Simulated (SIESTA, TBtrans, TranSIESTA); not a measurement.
# point contact of two Pd(111) tips, apexes (Pd and Pd) 3.14 Å apart as built, 3 x 3 cell (relaxed at zero bias, lead layers held): electron transport

The experiment to be met: low-temperature conductance histograms of Rh, Pd, Ir and Pt show a single peak, centred between 1.5 and 2.5 G0, taken as a one-atom contact (Quantum properties of atomic-sized conductors (review, 2002), arXiv cond-mat/0208239). A study of how the conductance of point contact of two Pd(111) tips, apexes (Pd and Pd) 3.14 Å apart as built, 3 x 3 cell (relaxed at zero bias, lead layers held) changes with the level of theory. The current runs along the third cell vector; the first and last atoms are layers of the leads.

Method: PBE, numerical atomic orbitals (SZP), PseudoDojo norm-conserving files converted to PSML; other levels are named step by step, in the first sound run; inputs show where later runs differ, in SIESTA 5.4.2, TBtrans 5.4.2 and TranSIESTA 5.4.2.

Report form: the programs' logs are mostly left out.

In doubt: a PseudoDojo file used here is known to give poor structures and forces, which bears on pressures, cells, forces and phonons.

## (1) The structure

The cell holds 71 atoms: 71 Pd. Its edges and angles: a = 8.358 Å, b = 8.358 Å, c = 25.660 Å, α = 90.0°, β = 90.0°, γ = 60.0°. Regions: left electrode layer, 27 atoms (27 Pd); scattering region, 17 atoms (17 Pd); right electrode layer, 27 atoms (27 Pd). The structure's axis is c.

## (2) Relaxation with the leads held

Contact distances set the coupling to the leads, so they are relaxed before any transport step; the lead layers are held so that they stay copies of the electrode cell.

RELAX.fdf

```
SystemLabel RELAX
NumberOfAtoms 71
NumberOfSpecies 1
%block ChemicalSpeciesLabel
  1 46 Pd
%endblock ChemicalSpeciesLabel
LatticeConstant 1.0 Ang
%block LatticeVectors
  8.358002 0.000000 0.000000
  4.179001 7.238242 0.000000
  0.000000 0.000000 25.660125
%endblock LatticeVectors
AtomicCoordinatesFormat Ang
%block AtomicCoordinatesAndAtomicSpecies
  0.000000 0.000000 1.137380 1
  1.393000 2.412747 1.137380 1
  2.786001 4.825495 1.137380 1
  2.786001 0.000000 1.137380 1
  4.179001 2.412747 1.137380 1
  5.572001 4.825495 1.137380 1
  5.572001 0.000000 1.137380 1
  6.965002 2.412747 1.137380 1
  8.358002 4.825495 1.137380 1
  1.393000 0.804249 3.412140 1
  2.786001 3.216997 3.412140 1
  4.179001 5.629744 3.412140 1
  4.179001 0.804249 3.412140 1
  5.572001 3.216997 3.412140 1
  6.965002 5.629744 3.412140 1
  6.965002 0.804249 3.412140 1
  8.358002 3.216997 3.412140 1
  9.751003 5.629744 3.412140 1
  2.786001 1.608498 5.686900 1
  4.179001 4.021246 5.686900 1
  5.572001 6.433993 5.686900 1
  5.572001 1.608498 5.686900 1
  6.965002 4.021246 5.686900 1
  8.358002 6.433993 5.686900 1
  8.358002 1.608498 5.686900 1
  9.751003 4.021246 5.686900 1
  11.144003 6.433993 5.686900 1
  5.572001 4.825495 7.961660 1
  4.179001 2.412747 7.961660 1
  6.965002 2.412747 7.961660 1
  5.572001 3.216997 10.122682 1
  5.572001 3.216997 13.262682 1
  5.572001 4.825495 15.423704 1
  4.179001 2.412747 15.423704 1
  6.965002 2.412747 15.423704 1
  2.786001 1.608498 17.698464 1
  4.179001 4.021246 17.698464 1
  5.572001 6.433993 17.698464 1
  5.572001 1.608498 17.698464 1
  6.965002 4.021246 17.698464 1
  8.358002 6.433993 17.698464 1
  8.358002 1.608498 17.698464 1
  9.751003 4.021246 17.698464 1
  11.144003 6.433993 17.698464 1
  0.000000 0.000000 19.973224 1
  1.393000 2.412747 19.973224 1
  2.786001 4.825495 19.973224 1
  2.786001 0.000000 19.973224 1
  4.179001 2.412747 19.973224 1
  5.572001 4.825495 19.973224 1
  5.572001 0.000000 19.973224 1
  6.965002 2.412747 19.973224 1
  8.358002 4.825495 19.973224 1
  1.393000 0.804249 22.247985 1
  2.786001 3.216997 22.247985 1
  4.179001 5.629744 22.247985 1
  4.179001 0.804249 22.247985 1
  5.572001 3.216997 22.247985 1
  6.965002 5.629744 22.247985 1
  6.965002 0.804249 22.247985 1
  8.358002 3.216997 22.247985 1
  9.751003 5.629744 22.247985 1
  2.786001 1.608498 24.522745 1
  4.179001 4.021246 24.522745 1
  5.572001 6.433993 24.522745 1
  5.572001 1.608498 24.522745 1
  6.965002 4.021246 24.522745 1
  8.358002 6.433993 24.522745 1
  8.358002 1.608498 24.522745 1
  9.751003 4.021246 24.522745 1
  11.144003 6.433993 24.522745 1
%endblock AtomicCoordinatesAndAtomicSpecies
XC.Functional GGA
XC.Authors PBE
PAO.BasisSize SZP
PAO.EnergyShift 0.01 Ry
PAO.SplitNorm 0.15
Mesh.Cutoff 300 Ry
ElectronicTemperature 800 K
Spin non-polarized
MaxSCFIterations 100
SCF.MustConverge false
SCF.DM.Tolerance 0.0002
SCF.H.Tolerance 0.002 eV
SCF.Mixer.Method Pulay
SCF.Mixer.Weight 0.05
SCF.Mixer.History 10
WriteMullikenPop 1
%block kgrid.MonkhorstPack
  4 0 0 0.0
  0 4 0 0.0
  0 0 2 0.0
%endblock kgrid.MonkhorstPack
MD.TypeOfRun Broyden
MD.Steps 30
MD.MaxForceTol 0.05 eV/Ang
MD.MaxDispl 0.15 Ang
Geometry.Must.Converge false
WriteForces true
WriteMDXmol true
%block Geometry.Constraints
  atom [1 -- 27]
  atom [36 -- 71]
%endblock Geometry.Constraints
```

Run with:

```
$ OMP_NUM_THREADS=1 mpirun -n 8 siesta RELAX.fdf > relax.out
```

It took 2.1 h on 8 MPI ranks of Arm Neoverse N1, shared host; peak memory 2.2 GiB.

Relaxation path:

| step | energy less that of the first step (eV) |
| --- | --- |
| 1 | 0.0000 |
| 2 | -0.0634 |
| 3 | -0.2251 |
| 4 | -0.1567 |
| 5 | -0.2562 |
| 6 | -0.0823 |
| 7 | -0.3668 |
| 8 | -0.3926 |
| 9 | -0.3772 |
| 10 | -0.3960 |

The atoms that moved most (Å):

| atom | dx | dy | dz | length |
| --- | --- | --- | --- | --- |
| Pd31 | 0.000 | 0.000 | -0.220 | 0.220 |
| Pd32 | 0.000 | 0.000 | 0.218 | 0.218 |
| Pd29 | 0.006 | 0.004 | -0.137 | 0.137 |
| Pd30 | -0.006 | 0.004 | -0.136 | 0.136 |
| Pd28 | 0.001 | -0.007 | -0.136 | 0.136 |
| Pd34 | 0.005 | 0.003 | 0.132 | 0.132 |
| Pd35 | -0.005 | 0.003 | 0.131 | 0.132 |
| Pd33 | 0.001 | -0.006 | 0.131 | 0.132 |

Numbers from this step:

```yaml
free_energy: -261654.0654 eV
fermi_energy: -5.674 eV
orbitals: 923
largest_force_component_on_a_free_atom: 0.03362 eV/Å
geometry_steps: 11
```

The path lists 10 of the run's 11 geometries; the energy of the last one is missing from the table. From the first geometry to the last the energy changes by -0.390 eV.

## (3) The electrode

This step: PBE, numerical atomic orbitals (SZP), PseudoDojo norm-conserving files converted to PSML; periodic bulk run (SIESTA 5.4.2).

System of this step: principal layer of the lead. The cell holds 27 atoms: 27 Pd. Its edges and angles: a = 8.358 Å, b = 8.358 Å, c = 6.824 Å, α = 90.0°, β = 90.0°, γ = 60.0°. The structure's axis is c.

First the electrode alone: a periodic run of one principal layer, saved for the self-energies. Its Fermi level is the reference for all that follows.

ELEC.fdf

```
SystemLabel ELEC
NumberOfAtoms 27
NumberOfSpecies 1
%block ChemicalSpeciesLabel
  1 46 Pd
%endblock ChemicalSpeciesLabel
LatticeConstant 1.0 Ang
%block LatticeVectors
  8.358002 0.000000 0.000000
  4.179001 7.238242 0.000000
  0.000000 0.000000 6.824280
%endblock LatticeVectors
AtomicCoordinatesFormat Ang
%block AtomicCoordinatesAndAtomicSpecies
  0.000000 0.000000 1.137380 1
  1.393000 2.412747 1.137380 1
  2.786001 4.825495 1.137380 1
  2.786001 0.000000 1.137380 1
  4.179001 2.412747 1.137380 1
  5.572001 4.825495 1.137380 1
  5.572001 0.000000 1.137380 1
  6.965002 2.412747 1.137380 1
  8.358002 4.825495 1.137380 1
  1.393000 0.804249 3.412140 1
  2.786001 3.216997 3.412140 1
  4.179001 5.629744 3.412140 1
  4.179001 0.804249 3.412140 1
  5.572001 3.216997 3.412140 1
  6.965002 5.629744 3.412140 1
  6.965002 0.804249 3.412140 1
  8.358002 3.216997 3.412140 1
  9.751003 5.629744 3.412140 1
  2.786001 1.608498 5.686900 1
  4.179001 4.021246 5.686900 1
  5.572001 6.433993 5.686900 1
  5.572001 1.608498 5.686900 1
  6.965002 4.021246 5.686900 1
  8.358002 6.433993 5.686900 1
  8.358002 1.608498 5.686900 1
  9.751003 4.021246 5.686900 1
  11.144003 6.433993 5.686900 1
%endblock AtomicCoordinatesAndAtomicSpecies
XC.Functional GGA
XC.Authors PBE
PAO.BasisSize SZP
PAO.EnergyShift 0.01 Ry
PAO.SplitNorm 0.15
Mesh.Cutoff 300 Ry
ElectronicTemperature 300 K
Spin non-polarized
MaxSCFIterations 200
SCF.MustConverge true
SCF.DM.Tolerance 0.0001
SCF.H.Tolerance 0.001 eV
SCF.Mixer.Method Pulay
SCF.Mixer.Weight 0.05
SCF.Mixer.History 10
WriteMullikenPop 1
%block kgrid.MonkhorstPack
  4 0 0 0.0
  0 4 0 0.0
  0 0 14 0.0
%endblock kgrid.MonkhorstPack
Diag.ParallelOverK true
TS.HS.Save true
TS.DE.Save true
```

Run with:

```
$ OMP_NUM_THREADS=1 mpirun -n 8 siesta ELEC.fdf > periodic.lead.out
```

It took 89 s on 8 MPI ranks; peak memory 1.8 GiB.

This step gave:

```
free energy                                    : -99509.5632 eV
Fermi energy                                   : -5.990 eV
orbitals                                       : 351
largest coupling past the next principal layer : 0 eV
```

SIESTA lists orbital radii in bohr. The longest on the lead's atoms, 7.50 bohr, is 3.97 Å, so two such orbitals overlap up to 7.94 Å; the nearest atoms of layers two apart are 9.24 Å apart. The projectors of the pseudopotentials let the Hamiltonian reach a little farther than the overlap.

The open system couples each principal layer to its neighbours alone. The stored Hamiltonian has no element past the next layer.

## (4) Self-consistent junction, 0 V, case PBE, SZP, periodic

This step: PBE, numerical atomic orbitals (SZP), PseudoDojo norm-conserving files converted to PSML; periodic run of the junction (SIESTA 5.4.2).

System of this step: point contact of two Pd(111) tips, apexes (Pd and Pd) 3.14 Å apart as built, 3 x 3 cell as built, then relaxed. The cell holds 71 atoms: 71 Pd. Its edges and angles: a = 8.358 Å, b = 8.358 Å, c = 25.660 Å, α = 90.0°, β = 90.0°, γ = 60.0°. Regions: left electrode layer, 27 atoms (27 Pd); scattering region, 17 atoms (17 Pd); right electrode layer, 27 atoms (27 Pd). The structure's axis is c.

The junction runs as a periodic cell, and its Hamiltonian is saved for the transmission.

DEV.fdf

```
SystemLabel DEV
NumberOfAtoms 71
NumberOfSpecies 1
%block ChemicalSpeciesLabel
  1 46 Pd
%endblock ChemicalSpeciesLabel
LatticeConstant 1.0 Ang
%block LatticeVectors
  8.358002 0.000000 0.000000
  4.179001 7.238242 0.000000
  0.000000 0.000000 25.660125
%endblock LatticeVectors
AtomicCoordinatesFormat Ang
%block AtomicCoordinatesAndAtomicSpecies
  0.000000 0.000000 1.137380 1
  1.393000 2.412747 1.137380 1
  2.786001 4.825495 1.137380 1
  2.786001 0.000000 1.137380 1
  4.179001 2.412747 1.137380 1
  5.572001 4.825495 1.137380 1
  5.572001 0.000000 1.137380 1
  6.965002 2.412747 1.137380 1
  8.358002 4.825495 1.137380 1
  1.393000 0.804249 3.412140 1
  2.786001 3.216997 3.412140 1
  4.179001 5.629744 3.412140 1
  4.179001 0.804249 3.412140 1
  5.572001 3.216997 3.412140 1
  6.965002 5.629744 3.412140 1
  6.965002 0.804249 3.412140 1
  8.358002 3.216997 3.412140 1
  9.751003 5.629744 3.412140 1
  2.786001 1.608498 5.686900 1
  4.179001 4.021246 5.686900 1
  5.572001 6.433993 5.686900 1
  5.572001 1.608498 5.686900 1
  6.965002 4.021246 5.686900 1
  8.358002 6.433993 5.686900 1
  8.358002 1.608498 5.686900 1
  9.751003 4.021246 5.686900 1
  11.144003 6.433993 5.686900 1
  5.572778 4.818619 7.825417 1
  4.185181 2.416316 7.825009 1
  6.959435 2.416858 7.825417 1
  5.571817 3.216890 9.902964 1
  5.571840 3.216903 13.481140 1
  5.572678 4.819738 15.555106 1
  4.184088 2.415685 15.555329 1
  6.960355 2.416212 15.555106 1
  2.786001 1.608498 17.698464 1
  4.179001 4.021246 17.698464 1
  5.572001 6.433993 17.698464 1
  5.572001 1.608498 17.698464 1
  6.965002 4.021246 17.698464 1
  8.358002 6.433993 17.698464 1
  8.358002 1.608498 17.698464 1
  9.751003 4.021246 17.698464 1
  11.144003 6.433993 17.698464 1
  0.000000 0.000000 19.973224 1
  1.393000 2.412747 19.973224 1
  2.786001 4.825495 19.973224 1
  2.786001 0.000000 19.973224 1
  4.179001 2.412747 19.973224 1
  5.572001 4.825495 19.973224 1
  5.572001 0.000000 19.973224 1
  6.965002 2.412747 19.973224 1
  8.358002 4.825495 19.973224 1
  1.393000 0.804249 22.247985 1
  2.786001 3.216997 22.247985 1
  4.179001 5.629744 22.247985 1
  4.179001 0.804249 22.247985 1
  5.572001 3.216997 22.247985 1
  6.965002 5.629744 22.247985 1
  6.965002 0.804249 22.247985 1
  8.358002 3.216997 22.247985 1
  9.751003 5.629744 22.247985 1
  2.786001 1.608498 24.522745 1
  4.179001 4.021246 24.522745 1
  5.572001 6.433993 24.522745 1
  5.572001 1.608498 24.522745 1
  6.965002 4.021246 24.522745 1
  8.358002 6.433993 24.522745 1
  8.358002 1.608498 24.522745 1
  9.751003 4.021246 24.522745 1
  11.144003 6.433993 24.522745 1
%endblock AtomicCoordinatesAndAtomicSpecies
XC.Functional GGA
XC.Authors PBE
PAO.BasisSize SZP
PAO.EnergyShift 0.01 Ry
PAO.SplitNorm 0.15
Mesh.Cutoff 300 Ry
ElectronicTemperature 300 K
Spin non-polarized
MaxSCFIterations 200
SCF.MustConverge true
SCF.DM.Tolerance 0.0001
SCF.H.Tolerance 0.001 eV
SCF.Mixer.Method Pulay
SCF.Mixer.Weight 0.05
SCF.Mixer.History 10
WriteMullikenPop 1
%block kgrid.MonkhorstPack
  4 0 0 0.0
  0 4 0 0.0
  0 0 2 0.0
%endblock kgrid.MonkhorstPack
%block TS.Elecs
  Left
  Right
%endblock TS.Elecs
%block TS.Elec.Left
  HS ELEC.TSHS
  chemical-potential Left
  semi-inf-direction -A3
  electrode-position 1
  bulk false
  Eta 0.0001 eV
  Out-of-core true
  tbt.Out-of-core false
%endblock TS.Elec.Left
%block TS.Elec.Right
  HS ELEC.TSHS
  chemical-potential Right
  semi-inf-direction +A3
  electrode-position end -1
  bulk false
  Eta 0.0001 eV
  Out-of-core true
  tbt.Out-of-core false
%endblock TS.Elec.Right
%block TS.ChemPots
  Left
  Right
%endblock TS.ChemPots
%block TS.ChemPot.Left
  mu V/2
  contour.eq
    begin
      C-Left
      T-Left
    end
%endblock TS.ChemPot.Left
%block TS.Contour.C-Left
  part circle
  from -110.0 eV + V/2 to -10 kT + V/2
  points 40
  method g-legendre
%endblock TS.Contour.C-Left
%block TS.Contour.T-Left
  part tail
  from prev to inf
  points 10
  method g-fermi
%endblock TS.Contour.T-Left
%block TS.ChemPot.Right
  mu -V/2
  contour.eq
    begin
      C-Right
      T-Right
    end
%endblock TS.ChemPot.Right
%block TS.Contour.C-Right
  part circle
  from -110.0 eV - V/2 to -10 kT - V/2
  points 40
  method g-legendre
%endblock TS.Contour.C-Right
%block TS.Contour.T-Right
  part tail
  from prev to inf
  points 10
  method g-fermi
%endblock TS.Contour.T-Right
TS.Elecs.Neglect.Principal true
TS.Contours.Eq.Pole 2.5 eV
%block TS.Contours.nEq
  neq
%endblock TS.Contours.nEq
%block TS.Contour.nEq.neq
  part line
  from -|V|/2 - 5 kT to |V|/2 + 5 kT
  delta 0.02 eV
  method mid-rule
%endblock TS.Contour.nEq.neq
SaveElectrostaticPotential true
DM.UseSaveDM true
SolutionMethod diagon
TS.HS.Save true
```

Run with:

```
$ OMP_NUM_THREADS=1 mpirun -n 8 siesta DEV.fdf > periodic.scf0.out
```

Elapsed: 14 min, on 8 MPI ranks; peak memory 2.2 GiB.

This step gave:

- free energy: -261652.7726 eV
- Fermi energy: -5.693 eV
- orbitals: 923

This run is periodic; the leads' self-energies come in only at the next step. The largest force on an atom between the electrode layers is 0.56 eV/Å; atoms there that the relaxation held count too.

## (5) T(E) at 0 V, case PBE, SZP, periodic

This step: PBE, numerical atomic orbitals (SZP), PseudoDojo norm-conserving files converted to PSML; Hamiltonian of the periodic cell between leads' self-energies (TBtrans 5.4.2).

T(E) comes from the Green function of the saved Hamiltonian with both leads attached, energy by energy.

TBT.fdf

```
TS.Voltage 0 eV
TBT.HS DEV.TSHS
%block TBT.k
  4 0 0 0.0
  0 4 0 0.0
  0 0 1 0.0
%endblock TBT.k
%block TBT.Contour.line
  from -1.02 eV to 1.02 eV
  delta 0.04 eV
  method mid-rule
%endblock TBT.Contour.line
TBT.T.Bulk true
TBT.DOS.Gf true
TBT.T.Eig 5
TBT.Elecs.Eta 0.0001 eV
%include DEV.fdf
```

Run with:

```
$ OMP_NUM_THREADS=1 mpirun -n 8 tbtrans TBT.fdf > periodic.tbt0.out
```

The job ended after 8.1 min (8 MPI ranks; peak memory 0.85 GiB).

Numbers from this step:

```yaml
transmission_at_the_fermi_level: 0.9151
open_channels_of_the_lead: 12.04
conductance: 0.8061 G₀
```

One spin. Table of transmission by energy, zero at the Fermi level:

| energy (eV) | transmission |
| --- | --- |
| -1.000 | 0.771 |
| -0.920 | 0.903 |
| -0.880 | 0.842 |
| -0.800 | 0.935 |
| -0.760 | 1.00 |
| -0.720 | 0.978 |
| -0.640 | 0.878 |
| -0.600 | 0.983 |
| -0.520 | 0.507 |
| -0.440 | 0.273 |
| -0.360 | 0.248 |
| -0.320 | 0.286 |
| -0.240 | 0.505 |
| -0.160 | 0.655 |
| -0.120 | 0.722 |
| -0.040 | 0.901 |
| 0.000 | 0.915 |
| 0.040 | 0.634 |
| 0.120 | 0.519 |
| 0.160 | 0.441 |
| 0.240 | 0.458 |
| 0.320 | 0.489 |
| 0.360 | 0.492 |
| 0.440 | 0.493 |
| 0.520 | 0.492 |
| 0.600 | 0.489 |
| 0.640 | 0.488 |
| 0.720 | 0.500 |
| 0.800 | 0.520 |
| 0.880 | 0.540 |
| 0.920 | 0.551 |
| 1.000 | 0.592 |

At the mean Fermi level; k in fractions of b1, b2. Transmission by k:

| k1 | k2 | weight | t |
| --- | --- | --- | --- |
| -0.25 | 1.13e-17 | 0.125 | 0.8378 |
| 0 | 0 | 0.0625 | 0.4825 |
| 0.5 | -2.26e-17 | 0.0625 | 0.5789 |
| -0.25 | 0.25 | 0.125 | 1.232 |
| 0 | 0.25 | 0.125 | 0.8378 |
| 0.25 | 0.25 | 0.125 | 0.8428 |
| 0.5 | 0.25 | 0.125 | 1.23 |
| -0.25 | 0.5 | 0.125 | 1.23 |
| 0 | 0.5 | 0.0625 | 0.5789 |
| 0.5 | 0.5 | 0.0625 | 0.5787 |

One spin. Open channels of the lead against energy, zero at the Fermi level:

energy (eV), open channels of the lead and a bar from the least value:
```
   -1.000       16.9 #########################
   -0.920       17.2 ##########################
   -0.880       16.0 #######################
   -0.800       15.4 ######################
   -0.720       16.9 #########################
   -0.640       18.4 ############################
   -0.600       16.5 ########################
   -0.520       15.7 #######################
   -0.440       15.4 ######################
   -0.360       16.5 ########################
   -0.320       15.5 ######################
   -0.240       18.0 ###########################
   -0.160       18.7 #############################
   -0.120       19.5 ##############################
   -0.040       15.7 #######################
    0.000       12.0 ################
    0.040       10.5 #############
    0.120        8.7 #########
    0.160        6.4 #####
    0.240        6.1 ####
    0.320        3.8 
    0.360        3.8 
    0.440        3.8 
    0.520        3.8 
    0.600        3.8 
    0.640        4.2 #
    0.720        4.9 ##
    0.800        4.9 ##
    0.880        4.9 ##
    0.920        4.9 ##
    1.000        5.7 ####
```

Table of eigenchannel transmission by energy, zero at the Fermi level:

| energy (eV) | channel 1 | channel 2 | channel 3 | channel 4 | channel 5 |
| --- | --- | --- | --- | --- | --- |
| -1.000 | 0.710 | 0.0333 | 0.0267 | 0.00129 | 1.3e-4 |
| -0.920 | 0.854 | 0.0291 | 0.0179 | 0.00207 | 1.8e-4 |
| -0.800 | 0.888 | 0.0299 | 0.0124 | 0.00406 | 2.5e-4 |
| -0.680 | 0.760 | 0.0926 | 0.0516 | 0.00968 | 5.4e-4 |
| -0.600 | 0.610 | 0.253 | 0.106 | 0.0128 | 0.00101 |
| -0.520 | 0.338 | 0.0887 | 0.0639 | 0.0153 | 0.00144 |
| -0.400 | 0.129 | 0.0591 | 0.0408 | 0.0179 | 2.9e-4 |
| -0.280 | 0.185 | 0.129 | 0.0733 | 0.00946 | 1.3e-4 |
| -0.200 | 0.274 | 0.157 | 0.116 | 0.00415 | 1.1e-4 |
| -0.120 | 0.421 | 0.177 | 0.122 | 0.00247 | 1.1e-4 |
| 0.000 | 0.619 | 0.195 | 0.101 | 2.9e-4 | 9.4e-5 |
| 0.120 | 0.361 | 0.130 | 0.0283 | 4.0e-5 | 3.0e-6 |
| 0.200 | 0.429 | 0.0111 | 0.00553 | 1.7e-5 | 6.6e-7 |
| 0.280 | 0.480 | 0.00136 | 8.8e-4 | 1.1e-5 | 1.1e-7 |
| 0.400 | 0.492 | 4.7e-4 | 1.9e-4 | 7.1e-6 | 5.4e-8 |
| 0.520 | 0.491 | 3.1e-4 | 8.6e-5 | 4.9e-6 | 2.8e-8 |
| 0.600 | 0.489 | 2.8e-4 | 7.5e-5 | 3.8e-6 | 1.8e-8 |
| 0.680 | 0.488 | 3.1e-4 | 7.7e-5 | 3.3e-6 | 1.7e-8 |
| 0.800 | 0.519 | 3.9e-4 | 1.5e-4 | 2.7e-6 | 3.3e-8 |
| 0.920 | 0.550 | 4.6e-4 | 2.2e-4 | 2.1e-6 | 3.3e-8 |
| 1.000 | 0.591 | 5.3e-4 | 3.0e-4 | 1.9e-6 | 3.3e-8 |

The conductance is 0.806 G0. That is a thermal mean; T at the Fermi level itself gives 0.915 G0, and T(E) is not smooth near it. The largest eigenchannels at the Fermi level pass 0.62, 0.20 and 0.10 (means over the transverse mesh). By hand: With G0 = 2e²/h = 77.48 µS, G = 0.806 × 77.48 µS = 62.5 µS, a resistance of 16.0 kΩ a cell.

## (6) The junction at zero bias, case basis SZ

This step: PBE, numerical atomic orbitals (SZ), PseudoDojo norm-conserving files converted to PSML; periodic run of the junction (SIESTA 5.4.2).

Changed here: basis SZ. A smaller basis is cheaper as a rule and a larger one more complete; the conductance shows what that is worth. The electrode was run again at this level first.

DEV.fdf: that of step 4 with these lines changed.

```diff
@@ -88,3 +88,3 @@
 XC.Authors PBE
-PAO.BasisSize SZP
+PAO.BasisSize SZ
 PAO.EnergyShift 0.01 Ry
```

Run with:

```
$ OMP_NUM_THREADS=1 mpirun -n 8 siesta DEV.fdf > sz.scf0.out
```

Wall time 7.5 min (8 MPI ranks); peak memory 1.8 GiB.

(Continued in part 2 of 2.)

[Logs are printed without paths, hosts, clocks, repeated set-up lines and the standing remarks that a program may print on its own settings, such as how far it seeks lower states.]

[Hosts, paths, dates, database ids (printed as entryN), source tags and the programs' standing remarks are cut or masked in the printed files.]
